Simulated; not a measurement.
# Sr2Nb2O7 (Cmc2_1): a band-gap study from LDA to G0W0 at the band limit, part 2 of 2

Aim: a best estimate of the quasiparticle gap of Sr2Nb2O7 (Cmc2_1), with each correction and its cost laid out.

Density functionals, hybrids, G0W0, plane waves, PAW. Known limits of the many-body steps: not at the basis limit; no spin-orbit coupling; coarse k mesh.

So far. Step 11 (G0W0@HSE06, 4×4×2 mesh, 414 empty bands, screening to …): Against the run with 4×4×2 mesh, 414 empty bands, screening to 72 eV on LDA, the gap moves by +0.42 eV, while the start moved by +1.46 eV. Step 12 (G0W0@LDA, 4×4×2 mesh, 414 empty bands, screening to 72 …): Against the run with 4×4×2 mesh, 414 empty bands, screening to 72 eV, the gap moves by +0.04 eV.

In doubt: masses and optical values from hybrid runs of this build are listed as unsure (steps 11, 14), which bears on the screening that GW takes from such a start.

**13. G0W0@LDA, 4×4×2 mesh, 414 empty bands, screening to 72 eV, hard PAW files**

Other atomic data (hard PAW) test the pseudisation: the cutoff goes from 420 to 930 eV, with the same valence electrons.

The input, input.yaml:

```yaml
crystal:
  lattice:
    - [1.9665, -13.363, 0.0]
    - [1.9665, 13.363, 0.0]
    - [0.0, 0.0, 5.683]
  atoms:
    - { symbol: Sr, position: [0.5521877735, 0.4478122265, 0.5350979701] }
    - { symbol: Sr, position: [0.4478122265, 0.5521877735, 0.0350979701] }
    - { symbol: Sr, position: [0.2884570159, 0.7115429841, 0.4875494494] }
    - { symbol: Sr, position: [0.7115429841, 0.2884570159, 0.9875494494] }
    - { symbol: Nb, position: [0.1606484813, 0.8393515187, 0.5150898079] }
    - { symbol: Nb, position: [0.8393515187, 0.1606484813, 0.0150898079] }
    - { symbol: Nb, position: [0.9434264842, 0.0565735158, 0.5349215033] }
    - { symbol: Nb, position: [0.0565735158, 0.9434264842, 0.0349215033] }
    - { symbol: O, position: [0.0935471133, 0.9064528867, 0.3315407553] }
    - { symbol: O, position: [0.9064528867, 0.0935471133, 0.8315407553] }
    - { symbol: O, position: [0.2020724294, 0.7979275706, 0.2582045411] }
    - { symbol: O, position: [0.7979275706, 0.2020724294, 0.7582045411] }
    - { symbol: O, position: [0.5473132226, 0.4526867774, 0.0581390819] }
    - { symbol: O, position: [0.4526867774, 0.5473132226, 0.5581390819] }
    - { symbol: O, position: [0.9940311537, 0.0059688463, 0.2826369759] }
    - { symbol: O, position: [0.0059688463, 0.9940311537, 0.7826369759] }
    - { symbol: O, position: [0.8925161746, 0.1074838254, 0.3171551388] }
    - { symbol: O, position: [0.1074838254, 0.8925161746, 0.8171551388] }
    - { symbol: O, position: [0.3501854685, 0.6498145315, 0.0412420124] }
    - { symbol: O, position: [0.6498145315, 0.3501854685, 0.5412420124] }
    - { symbol: O, position: [0.7875113644, 0.2124886356, 0.234822764] }
    - { symbol: O, position: [0.2124886356, 0.7875113644, 0.734822764] }
kpoints:
  mp_grid: { grid: [4, 4, 2] }
hamiltonian:
  xc: lda
  pseudopotentials: { kind: paw, source: dft }
scf:
  occupations: { method: fixed }
gw:
  n_empty_bands: 414
  ecut_chi: 72
  qp_bands: [v4, c4]
  qp_kpoints: band_edges
  screening: { model: contour_deformation }
```

Started as:

```sh
$ dft run input.yaml --threads 24 --pin off --max-ram 82944MiB --backend cuda --events-out ev --progress --plain --runs-dir out --devices 1 --max-vram 78GiB
```

Run time: 66 s. Hardware: 1 × NVIDIA GB200 (shared by 2 runs) with 24 threads of Arm Neoverse V2, shared host; peak memory 5.7 GiB.

This step gave:

| Property | Result |
| --- | --- |
| bands summed | 502 |
| RPA ε∞ on this mesh (eigenvalues) | 4.441, 4.910, 4.942 |
| plane waves in the screening matrix | 407 |
| G0W0 gap on the mesh | 4.269 eV |
| k of the valence top | 0, -0.5, 0 |
| k of the conduction bottom | 0, 0, 0 |
| starting gap on the mesh | 2.647 eV |
| least direct G0W0 gap on the computed points | 4.414 eV |

Against the run with 4×4×2 mesh, 414 empty bands, screening to 72 eV, the gap moves by −0.004 eV.

**14. G0W0@PBE0, 4×4×2 mesh, 414 empty bands, screening to 72 eV**

This step: G0W0 on PBE0, plane waves, PAW.

Edit input.yaml of step 13 so:

```diff
@@ -31,4 +31,3 @@
 hamiltonian:
-  xc: lda
-  pseudopotentials: { kind: paw, source: dft }
+  xc: pbe0
 scf:
```

It took 84 s on 1 × NVIDIA GB200 (shared by 2 runs) with 24 threads; peak memory 4.2 GiB; 5.1 min of CPU time.

Numbers from this step:

```
bands summed                                 : 502
RPA ε∞ on this mesh (eigenvalues)            : 3.344, 3.561, 3.583
plane waves in the screening matrix          : 407
G0W0 gap on the mesh                         : 4.919 eV
k of the valence top                         : 0, -0.5, 0
k of the conduction bottom                   : 0, 0, 0
starting gap on the mesh                     : 4.871 eV
least direct G0W0 gap on the computed points : 5.078 eV
```

Against the run with 4×4×2 mesh, 414 empty bands, screening to 72 eV on HSE06, the gap moves by +0.23 eV, while the start moved by +0.76 eV.

**15. The ladder**

Times are wall times on 1 × NVIDIA GB200 (shared by 2 runs) with 24 threads of Arm Neoverse V2, shared host, good to a factor of about two. G0W0 rows are gaps on the mesh, lowered by the amount that the mesh misses the start's edges, a rough step that assumes the same correction there.

```
                                   level  gap (eV)  least direct gap (eV)   time
                                     LDA      2.65                   2.75  3.1 s
                                 LDA+SOC      2.65                   2.75  5.6 s
                                   HSE06      4.11                   4.22   37 s
                                    PBE0      4.87                   4.97   36 s
              G0W0@LDA (146 empty bands)      4.67                      -   12 s
              G0W0@LDA (414 empty bands)      4.27                      -   28 s
              G0W0@LDA (891 empty bands)      4.25                      -   83 s
       G0W0@LDA (414 empty bands, 2×2×2)      4.30                      -  6.7 s
            G0W0@HSE06 (414 empty bands)      4.69                      -   82 s
G0W0@LDA (414 empty bands, plasmon pole)      4.31                      -   34 s
    G0W0@LDA (414 empty bands, hard PAW)      4.27                      -   66 s
             G0W0@PBE0 (414 empty bands)      4.92                      -   84 s
```

**16. Adding up the best estimate**

| term | eV | running total (eV) |
| --- | --- | --- |
| G0W0 on the mesh, top rung | 4.253 | 4.253 |
| to the limit, by a line in one over the bands through the two top rungs | −0.022 | 4.231 |
| spin-orbit change, from LDA | −0.002 | 4.229 |

Changes that are not added in, each against a run with equal bands and cutoff:

```csv
change,eV
the coarser 2×2×2 mesh (change of the correction alone),+0.03
start HSE06,+0.42
plasmon pole in place of full frequency,+0.04
hard PAW files,−0.004
start PBE0,+0.65
```

**17. Outcome**

```
LDA gap                                        : 2.65 eV, indirect
HSE06                                          : 4.11 eV
PBE0                                           : 4.87 eV
G0W0, top rung on the mesh                     : 4.25 eV
best estimate, G0W0@LDA with spin-orbit change : 4.23 eV
GW settings of the top rung                    : 4×4×2 mesh, 891 empty bands, screening to 120 eV
known limits                                   : one-shot GW, static lattice; coarse k mesh
```

In words: The best estimate for G0W0@LDA is 4.23 eV, indirect by LDA+SOC, against 2.65 eV at the start (both with spin-orbit coupling). The pair of rungs below gives a limit −0.30 eV away. Of the changes left open the largest, +0.65 eV, comes from starting at PBE0. Among the functionals HSE06 comes nearest: −0.12 eV from the estimate. That ranking leans on the start chosen for G0W0. The RPA ε∞ on the GW mesh averages 4.7 against 4.9 from perturbation theory, which takes a denser mesh of its own and holds the xc response as well. All runs took 8.6 min, 77 % of it in G0W0. The 4×4×2 mesh is coarse for this cell (its supercell is 11 Å along the shortest edge). The RPA ε∞ on it, from the LDA start, is 4.40, 4.86 and 4.89; such meshes misread the long-range screening, most where the gap is narrow.

[Paths, hosts, dates, memory and timing lines, banners, echoed tables and standing remarks are left out of the program output.]

[Logs are printed without paths, hosts, clocks, repeated set-up lines and the standing remarks that a program may print on its own settings, such as how far it seeks lower states.]

[Runs of the session that timed out or met a known fault of the program may be left out.]

[Cells called generated may have been cut or substituted from an entry of the Crystallography Open Database or the Materials Project.]

[Hosts, paths, dates, database ids (printed as entryN), source tags and the programs' standing remarks are cut or masked in the printed files.]
